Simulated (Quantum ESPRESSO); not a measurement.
# TiAu: parallel and opposed starts

A self-consistent run ends on one state, which hangs on the start. Several orders of TiAu are started in Quantum ESPRESSO and their energies compared.

Calculated with Quantum ESPRESSO 7.5; PBE; plane waves with GBRV 1.5 PBE potentials, no spin-orbit coupling.

**What experiment says.**

“Novel Itinerant Antiferromagnet TiAu” (2014, arxiv:1409.0811) reports for TiAu, orthorhombic Pmma, by neutron diffraction (arc-melted polycrystal): moment (ordered moment per Ti, spin assumed perpendicular to b) 0.15 μB [estimated from a weak magnetic peak seen in a difference pattern, with an assumed spin …].

**1. Starting point**

It takes space group Pmma (No. 51, orthorhombic). Conventional cell: a = 4.615 Å, b = 2.955 Å, c = 4.948 Å, α = 90.00°, β = 90.00°, γ = 90.00°. Ti has 8 Au at 2.83 to 2.90 Å and 4 Ti at 2.91 to 2.96 Å nearest. Nearest to Au lie 8 Ti at 2.83 to 2.90 Å and 4 Au at 2.89 to 2.96 Å. Farther neighbours are not listed.

The cell comes from Materials Project 2023-11-01, a database of computed structures, and need not be the stable phase.

**2. Run 1, typed as ferro ++**

The signs are those of the starting moments on the seeded atoms, the atoms that are given a moment.

Input file pw.in:

```
&CONTROL
  calculation = 'scf'
  prefix = 'pwscf'
  outdir = './tmp'
  pseudo_dir = './pseudo'
  disk_io = 'nowf'
/
&SYSTEM
  ibrav = 0
  celldm(1) = 8
  nat = 4
  ntyp = 2
  ecutwfc = 40
  ecutrho = 280
  nbnd = 33
  occupations = 'smearing'
  smearing = 'fd'
  degauss = 0.00367493
  nspin = 2
  starting_magnetization(1) = 0.0833
  starting_magnetization(2) = 0
/
&ELECTRONS
  conv_thr = 8d-09
  electron_maxstep = 150
  mixing_beta = 0.3
/
ATOMIC_SPECIES
Ti     47.8670 ti_pbe_v1.4.uspp.F.UPF
Au    196.9666 au_pbe_v1.uspp.F.UPF
CELL_PARAMETERS alat
   1.0901526168627    0.0000000000000    0.0000000000000
   0.0000000000000    0.6980635076285    0.0000000000000
   0.0000000000000    0.0000000000000    1.1686805710032
ATOMIC_POSITIONS crystal
Ti      0.2500000000    0.0000000000    0.8201905100
Ti      0.7500000000    0.0000000000    0.1798094900
Au      0.2500000000    0.5000000000    0.3241104800
Au      0.7500000000    0.5000000000    0.6758895200
K_POINTS automatic
8 10 6 0 0 0
```

The run is started by

```bash
$ OMP_NUM_THREADS=1 mpirun -n 4 pw.x -nk 4 -in pw.in > pw.out
```

Output:

```text
Program PWSCF v.7.5 starts

     Message from routine setup:
     using ibrav=0 with symmetry is DISCOURAGED, use correct ibrav instead

     K-points division:     npool     =       4
     Subspace diagonalization in iterative solution of the eigenvalue problem:

     G-vector sticks info
     --------------------
     sticks:   dense  smooth     PW     G-vecs:    dense   smooth      PW
     Sum        1083     621    191                35975    15553    2731

     Using Slab Decomposition

     bravais-lattice index     =            0
     lattice parameter (alat)  =       8.0000  a.u.
     unit-cell volume          =     455.3528 (a.u.)^3
     number of atoms/cell      =            4
     number of atomic types    =            2
     number of electrons       =        46.00
     number of Kohn-Sham states=           33
     kinetic-energy cutoff     =      40.0000  Ry
     charge density cutoff     =     280.0000  Ry
     scf convergence threshold =      8.0E-09
     mixing beta               =       0.3000
     number of iterations used =            8  plain     mixing
     Exchange-correlation= SLA  PW   PBE  PBE
                           (   1   4   3   4   0   0   0)

     celldm(1)=   8.000000  celldm(2)=   0.000000  celldm(3)=   0.000000
     celldm(4)=   0.000000  celldm(5)=   0.000000  celldm(6)=   0.000000

     crystal axes: (cart. coord. in units of alat)
               a(1) = (   1.090153   0.000000   0.000000 )
               a(2) = (   0.000000   0.698064   0.000000 )
               a(3) = (   0.000000   0.000000   1.168681 )

     reciprocal axes: (cart. coord. in units 2 pi/alat)
               b(1) = (  0.917303  0.000000  0.000000 )
               b(2) = (  0.000000  1.432534  0.000000 )
               b(3) = (  0.000000  0.000000  0.855666 )

     PseudoPot. # 1 for Ti read from file:
     ti_pbe_v1.4.uspp.F.UPF
     Pseudo is Ultrasoft + core correction, Zval = 12.0
     Generated by new atomic code, or converted to UPF format
     Using radial grid of  851 points,  6 beta functions with:
                l(1) =   0
                l(2) =   0
                l(3) =   1
                l(4) =   1
                l(5) =   2
                l(6) =   2
     Q(r) pseudized with  6 coefficients,  rinner =    1.000   1.000   1.000
                                                       1.000   1.000

     PseudoPot. # 2 for Au read from file:
     au_pbe_v1.uspp.F.UPF
     Pseudo is Ultrasoft + core correction, Zval = 11.0
     Generated by new atomic code, or converted to UPF format
     Using radial grid of  985 points,  7 beta functions with:
                l(1) =   0
                l(2) =   0
                l(3) =   1
                l(4) =   1
                l(5) =   2
                l(6) =   2
                l(7) =   3
     Q(r) pseudized with  6 coefficients,  rinner =    1.900   1.900   1.900
                                                       1.900   1.900   1.900
                                                       1.900

     atomic species   valence    mass     pseudopotential
     Ti               12.00    47.86700     Ti( 1.00)
     Au               11.00   196.96660     Au( 1.00)

     Starting magnetic structure
     atomic species   magnetization
     Ti              0.083
     Au              0.000

      8 Sym. Ops., with inversion, found ( 4 have fractional translation)

   Cartesian axes

     site n.     atom                  positions (alat units)
         1        Ti     tau(   1) = (   0.2725382   0.0000000   0.9585407  )
         2        Ti     tau(   2) = (   0.8176145   0.0000000   0.2101399  )
         3        Au     tau(   3) = (   0.2725382   0.3490318   0.3787816  )
         4        Au     tau(   4) = (   0.8176145   0.3490318   0.7898990  )

     number of k points=   120  Fermi-Dirac smearing, width (Ry)=  0.0037

     Number of k-points >= 100: set verbosity='high' to print them.

     Dense  grid:    35975 G-vectors     FFT dimensions: (  48,  30,  50)

     Smooth grid:    15553 G-vectors     FFT dimensions: (  36,  24,  40)

     Check: negative core charge=   -0.000003
     Generating pointlists ...
     new r_m :   0.2759 (alat units)  2.2072 (a.u.) for type    1
     new r_m :   0.2759 (alat units)  2.2072 (a.u.) for type    2

     Initial potential from superposition of free atoms

     starting charge      43.9997, renormalised to      46.0000

     negative rho (up, down):  1.628E-03 1.376E-03
     Starting wfcs are   38 randomized atomic wfcs

     Self-consistent Calculation

     iteration #  1     ecut=    40.00 Ry     beta= 0.30
     Davidson diagonalization with overlap
     ethr =  1.00E-02,  avg # of iterations =  3.0

     negative rho (up, down):  1.011E-03 1.033E-03

     total energy              =    -462.23821002 Ry
     estimated scf accuracy    <      16.49191598 Ry

     total magnetization       =     0.77 Bohr mag/cell
     absolute magnetization    =     1.35 Bohr mag/cell

     iteration #  2     ecut=    40.00 Ry     beta= 0.30
     Davidson diagonalization with overlap
     ethr =  1.00E-02,  avg # of iterations =  3.5

     negative rho (up, down):  1.164E-03 1.183E-03

     total energy              =    -468.55060886 Ry
     estimated scf accuracy    <       9.23453500 Ry

     total magnetization       =     0.14 Bohr mag/cell
     absolute magnetization    =     0.15 Bohr mag/cell

     iteration #  3     ecut=    40.00 Ry     beta= 0.30
     Davidson diagonalization with overlap
     ethr =  1.00E-02,  avg # of iterations =  1.9

     negative rho (up, down):  1.275E-03 1.385E-03

     total energy              =    -467.97586061 Ry
     estimated scf accuracy    <       2.22938909 Ry

     total magnetization       =     0.67 Bohr mag/cell
     absolute magnetization    =     0.69 Bohr mag/cell

     [... further iterations left out ...]

     iteration # 16     ecut=    40.00 Ry     beta= 0.30
     Davidson diagonalization with overlap
     ethr =  9.19E-10,  avg # of iterations =  3.1

     negative rho (up, down):  7.316E-04 1.504E-03

     total energy              =    -468.59561839 Ry
     estimated scf accuracy    <       0.00000044 Ry

     total magnetization       =     1.80 Bohr mag/cell
     absolute magnetization    =     1.84 Bohr mag/cell

     iteration # 17     ecut=    40.00 Ry     beta= 0.30
     Davidson diagonalization with overlap
     ethr =  9.19E-10,  avg # of iterations =  2.1

     negative rho (up, down):  7.314E-04 1.505E-03

     total energy              =    -468.59561888 Ry
     estimated scf accuracy    <       0.00000003 Ry

     total magnetization       =     1.80 Bohr mag/cell
     absolute magnetization    =     1.84 Bohr mag/cell

     iteration # 18     ecut=    40.00 Ry     beta= 0.30
     Davidson diagonalization with overlap
     ethr =  6.37E-11,  avg # of iterations =  2.4

     negative rho (up, down):  7.312E-04 1.505E-03

     total energy              =    -468.59561893 Ry
     estimated scf accuracy    <       0.00000001 Ry

     total magnetization       =     1.80 Bohr mag/cell
     absolute magnetization    =     1.84 Bohr mag/cell

     iteration # 19     ecut=    40.00 Ry     beta= 0.30
     Davidson diagonalization with overlap
     ethr =  2.23E-11,  avg # of iterations =  2.5

     negative rho (up, down):  7.313E-04 1.505E-03

     Magnetic moment per site  (integrated on atomic sphere of radius R)
     atom   1 (R=0.276)  charge= 10.3524  magn=  0.7180
     atom   2 (R=0.276)  charge= 10.3524  magn=  0.7180
     atom   3 (R=0.276)  charge=  9.3162  magn=  0.0272
     atom   4 (R=0.276)  charge=  9.3162  magn=  0.0272

     End of self-consistent calculation

     Number of k-points >= 100: set verbosity='high' to print the bands.

     the Fermi energy is    15.1494 ev

!    total energy              =    -468.59561894 Ry
     estimated scf accuracy    <          6.7E-09 Ry
     smearing contrib. (-TS)   =      -0.00211531 Ry
     internal energy E=F+TS    =    -468.59350363 Ry

     The total energy is F=E-TS. E is the sum of the following terms:
     one-electron contribution =     -56.78769847 Ry
     hartree contribution      =      64.27301311 Ry
     xc contribution           =    -160.55936941 Ry
     ewald contribution        =    -315.51944886 Ry

     total magnetization       =     1.80 Bohr mag/cell
     absolute magnetization    =     1.84 Bohr mag/cell

     convergence has been achieved in  19 iterations

=------------------------------------------------------------------------------=
   JOB DONE.
=------------------------------------------------------------------------------=
```

Run time: 2 min. Hardware: 4 MPI ranks of Arm Neoverse V1, shared host; peak memory 0.84 GiB; 8 min of CPU time.

Spin moment in the atom's sphere by atom:

```
atom  spin moment in the atom's sphere (μB)
 Ti1                                  0.718
 Ti2                                  0.718
 Au3                                  0.027
 Au4                                  0.027
```

This step gave:

* smearing term TS: 0.02878 eV
* magnetization: 1.798 μB
* absolute magnetization: 1.837 μB
* final state: ferromagnetic

**3. Start 2: antiferro +−**

Edit pw.in of step 2 so:

```diff
@@ -11,6 +11,6 @@
   nat = 4
-  ntyp = 2
+  ntyp = 3
   ecutwfc = 40
   ecutrho = 280
-  nbnd = 33
+  nbnd = 32
   occupations = 'smearing'
@@ -20,3 +20,4 @@
   starting_magnetization(1) = 0.0833
-  starting_magnetization(2) = 0
+  starting_magnetization(2) = -0.0833
+  starting_magnetization(3) = 0
 /
@@ -28,3 +29,4 @@
 ATOMIC_SPECIES
-Ti     47.8670 ti_pbe_v1.4.uspp.F.UPF
+Ti1    47.8670 ti_pbe_v1.4.uspp.F.UPF
+Ti2    47.8670 ti_pbe_v1.4.uspp.F.UPF
 Au    196.9666 au_pbe_v1.uspp.F.UPF
@@ -35,4 +37,4 @@
 ATOMIC_POSITIONS crystal
-Ti      0.2500000000    0.0000000000    0.8201905100
-Ti      0.7500000000    0.0000000000    0.1798094900
+Ti1     0.2500000000    0.0000000000    0.8201905100
+Ti2     0.7500000000    0.0000000000    0.1798094900
 Au      0.2500000000    0.5000000000    0.3241104800
```

Output:

```text
[banner, memory and clock lines left out]
Program PWSCF v.7.5 starts

     Message from routine setup:
     using ibrav=0 with symmetry is DISCOURAGED, use correct ibrav instead

     bravais-lattice index     =            0
     lattice parameter (alat)  =       8.0000  a.u.
     unit-cell volume          =     455.3528 (a.u.)^3
     number of atoms/cell      =            4
     number of atomic types    =            3
     number of electrons       =        46.00
     number of Kohn-Sham states=           32
     kinetic-energy cutoff     =      40.0000  Ry
     charge density cutoff     =     280.0000  Ry
     scf convergence threshold =      8.0E-09
     mixing beta               =       0.3000
     number of iterations used =            8  plain     mixing
     Exchange-correlation= SLA  PW   PBE  PBE
                           (   1   4   3   4   0   0   0)

     celldm(1)=   8.000000  celldm(2)=   0.000000  celldm(3)=   0.000000
     celldm(4)=   0.000000  celldm(5)=   0.000000  celldm(6)=   0.000000

     crystal axes: (cart. coord. in units of alat)
               a(1) = (   1.090153   0.000000   0.000000 )
               a(2) = (   0.000000   0.698064   0.000000 )
               a(3) = (   0.000000   0.000000   1.168681 )

     reciprocal axes: (cart. coord. in units 2 pi/alat)
               b(1) = (  0.917303  0.000000  0.000000 )
               b(2) = (  0.000000  1.432534  0.000000 )
               b(3) = (  0.000000  0.000000  0.855666 )

     PseudoPot. # 1 for Ti read from file:
     ti_pbe_v1.4.uspp.F.UPF
     Pseudo is Ultrasoft + core correction, Zval = 12.0

     PseudoPot. # 2 for Ti read from file:
     ti_pbe_v1.4.uspp.F.UPF
     Pseudo is Ultrasoft + core correction, Zval = 12.0

     PseudoPot. # 3 for Au read from file:
     au_pbe_v1.uspp.F.UPF
     Pseudo is Ultrasoft + core correction, Zval = 11.0

     atomic species   valence    mass     pseudopotential
     Ti1              12.00    47.86700     Ti( 1.00)
     Ti2              12.00    47.86700     Ti( 1.00)
     Au               11.00   196.96660     Au( 1.00)

     Starting magnetic structure
     atomic species   magnetization
     Ti1             0.083
     Ti2            -0.083
     Au              0.000

      4 Sym. Ops. (no inversion) found ( 2 have fractional translation)

   Cartesian axes

     site n.     atom                  positions (alat units)
         1        Ti1    tau(   1) = (   0.2725382   0.0000000   0.9585407  )
         2        Ti2    tau(   2) = (   0.8176145   0.0000000   0.2101399  )
         3        Au     tau(   3) = (   0.2725382   0.3490318   0.3787816  )
         4        Au     tau(   4) = (   0.8176145   0.3490318   0.7898990  )

     number of k points=   120  Fermi-Dirac smearing, width (Ry)=  0.0037

     Number of k-points >= 100: set verbosity='high' to print them.

     Dense  grid:    35975 G-vectors     FFT dimensions: (  48,  30,  50)

     Smooth grid:    15553 G-vectors     FFT dimensions: (  36,  24,  40)

     Check: negative core charge=   -0.000003
     Generating pointlists ...
     new r_m :   0.2759 (alat units)  2.2072 (a.u.) for type    1
     new r_m :   0.2759 (alat units)  2.2072 (a.u.) for type    2
     new r_m :   0.2759 (alat units)  2.2072 (a.u.) for type    3

     Initial potential from superposition of free atoms

     starting charge      43.9997, renormalised to      46.0000

     negative rho (up, down):  1.502E-03 1.502E-03
     Starting wfcs are   38 randomized atomic wfcs

     Self-consistent Calculation

     iteration #  1     ecut=    40.00 Ry     beta= 0.30
     Davidson diagonalization with overlap
     ethr =  1.00E-02,  avg # of iterations =  2.9

     negative rho (up, down):  1.018E-03 1.018E-03

     total energy              =    -462.26803066 Ry
     estimated scf accuracy    <      16.42224773 Ry

     total magnetization       =    -0.00 Bohr mag/cell
     absolute magnetization    =     1.49 Bohr mag/cell

     iteration #  2     ecut=    40.00 Ry     beta= 0.30
     Davidson diagonalization with overlap
     ethr =  1.00E-02,  avg # of iterations =  3.8

     negative rho (up, down):  1.170E-03 1.170E-03

     total energy              =    -468.55174560 Ry
     estimated scf accuracy    <       9.20340296 Ry

     total magnetization       =     0.00 Bohr mag/cell
     absolute magnetization    =     0.15 Bohr mag/cell

     [... further iterations left out ...]

     iteration # 26     ecut=    40.00 Ry     beta= 0.30
     Davidson diagonalization with overlap
     ethr =  4.12E-11,  avg # of iterations =  2.8

     negative rho (up, down):  1.123E-03 1.123E-03

     total energy              =    -468.58855890 Ry
     estimated scf accuracy    <       0.00000002 Ry

     total magnetization       =     0.00 Bohr mag/cell
     absolute magnetization    =     0.00 Bohr mag/cell

     iteration # 27     ecut=    40.00 Ry     beta= 0.30
     Davidson diagonalization with overlap
     ethr =  3.29E-11,  avg # of iterations =  2.0

     negative rho (up, down):  1.123E-03 1.123E-03

     Magnetic moment per site  (integrated on atomic sphere of radius R)
     atom   1 (R=0.276)  charge= 10.3513  magn= -0.0004
     atom   2 (R=0.276)  charge= 10.3513  magn= -0.0001
     atom   3 (R=0.276)  charge=  9.3130  magn= -0.0000
     atom   4 (R=0.276)  charge=  9.3130  magn=  0.0000

     End of self-consistent calculation

     Number of k-points >= 100: set verbosity='high' to print the bands.

     the Fermi energy is    15.1432 ev

!    total energy              =    -468.58855894 Ry
     estimated scf accuracy    <          3.5E-09 Ry
     smearing contrib. (-TS)   =      -0.00387737 Ry
     internal energy E=F+TS    =    -468.58468158 Ry

     The total energy is F=E-TS. E is the sum of the following terms:
     one-electron contribution =     -56.77186276 Ry
     hartree contribution      =      64.21455584 Ry
     xc contribution           =    -160.50792580 Ry
     ewald contribution        =    -315.51944886 Ry

     total magnetization       =    -0.00 Bohr mag/cell
     absolute magnetization    =     0.00 Bohr mag/cell

     convergence has been achieved in  27 iterations
```

The job ended after 2.7 min (4 MPI ranks; peak memory 0.85 GiB; 11 min of CPU time).

Spin moment in the atom's sphere by atom:

```
atom  spin moment in the atom's sphere (μB)
 Ti1                                -0.0004
 Ti2                                -0.0001
 Au3                                 0.0000
 Au4                                 0.0000
```

Read from the output:

```
smearing term TS       : 0.05275 eV
magnetization          : 0 μB
absolute magnetization : 0 μB
final state            : non-magnetic
```

(Part 1 of 2 ends here.)

[Logs and program files are shortened in this print: banners, set-up blocks, solver, clock and traceback lines can be left out without a mark of their own.]

[Logs are printed without paths, hosts, clocks, repeated set-up lines and the standing remarks that a program may print on its own settings, such as how far it seeks lower states.]

[Hosts, paths, dates, database ids (printed as entryN), source tags and the programs' standing remarks are cut or masked in the printed files.]

[Where a cell is said to come from a database of computed structures, the database is the Materials Project.]
